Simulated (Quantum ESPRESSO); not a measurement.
Consider BaLiF3, space group Pm-3m.

```
CELL_PARAMETERS angstrom
3.89244 0.00000 0.00000
0.00000 3.89244 0.00000
0.00000 0.00000 3.89244
ATOMIC_POSITIONS crystal
Ba 0.00000 0.00000 0.00000
Li 0.50000 0.50000 0.50000
F 0.00000 0.50000 0.50000
F 0.50000 0.50000 0.00000
F 0.50000 0.00000 0.50000
```

Computed with Quantum ESPRESSO 8.0 development, patched: DFT LDA, scalar-relativistic, plane waves, PseudoDojo norm-conserving pseudopotentials. Settings: cutoff 84 Ry, 8×8×8 k-mesh, fixed occupations, acoustic sum rule “simple”.

Degenerate modes summed, no LO-TO term.

Predict the infrared spectrum.

5 atoms give 12 optical modes at Γ; symmetry groups them and decides which can show, and 3 distinct lines are stronger than 1 % of the strongest. The crystal has an inversion centre, so only odd (u) modes absorb infrared light. The infrared spectrum is led by the line at 152 cm⁻¹ (T1u), followed by 405 (T1u) and 328 (T1u).

Lines of the infrared spectrum (strongest = 100):

| position (cm⁻¹) | lines merged | label | IR intensity, relative |
| --- | --- | --- | --- |
| 152 | 3 | T1u | 100 |
| 204 | 3 | T2u | 0.0 |
| 328 | 3 | T1u | 16 |
| 405 | 3 | T1u | 96 |

Wall times in the study that this comes from, which may hold more runs than are used here (LDA, BaLiF3, 5 atoms, k-mesh 8×8×8, cutoff 84 Ry), on shared hosts:

| program | run | hardware | wall time |
| --- | --- | --- | --- |
| Quantum ESPRESSO's pw.x | SCF | 4 MPI ranks of Arm Neoverse V2 | 17 s |
| Quantum ESPRESSO's ph.x | phonons by linear response | 4 MPI ranks of Arm Neoverse V2 | 23 min |
| Quantum ESPRESSO's dynmat.x | zone-centre modes, IR and Raman | 1 thread of Arm Neoverse V2 | 0.47 s |

Each time is that of one step. Some steps read the files of earlier runs, which need not all be listed here.

[Host names and launcher messages were left out of these logs when they were recorded.]

[Logs are printed without paths, hosts, clocks, repeated set-up lines and the standing remarks that a program may print on its own settings, such as how far it seeks lower states.]

[Hosts, paths, dates, database ids (printed as entryN), source tags and the programs' standing remarks are cut or masked in the printed files.]
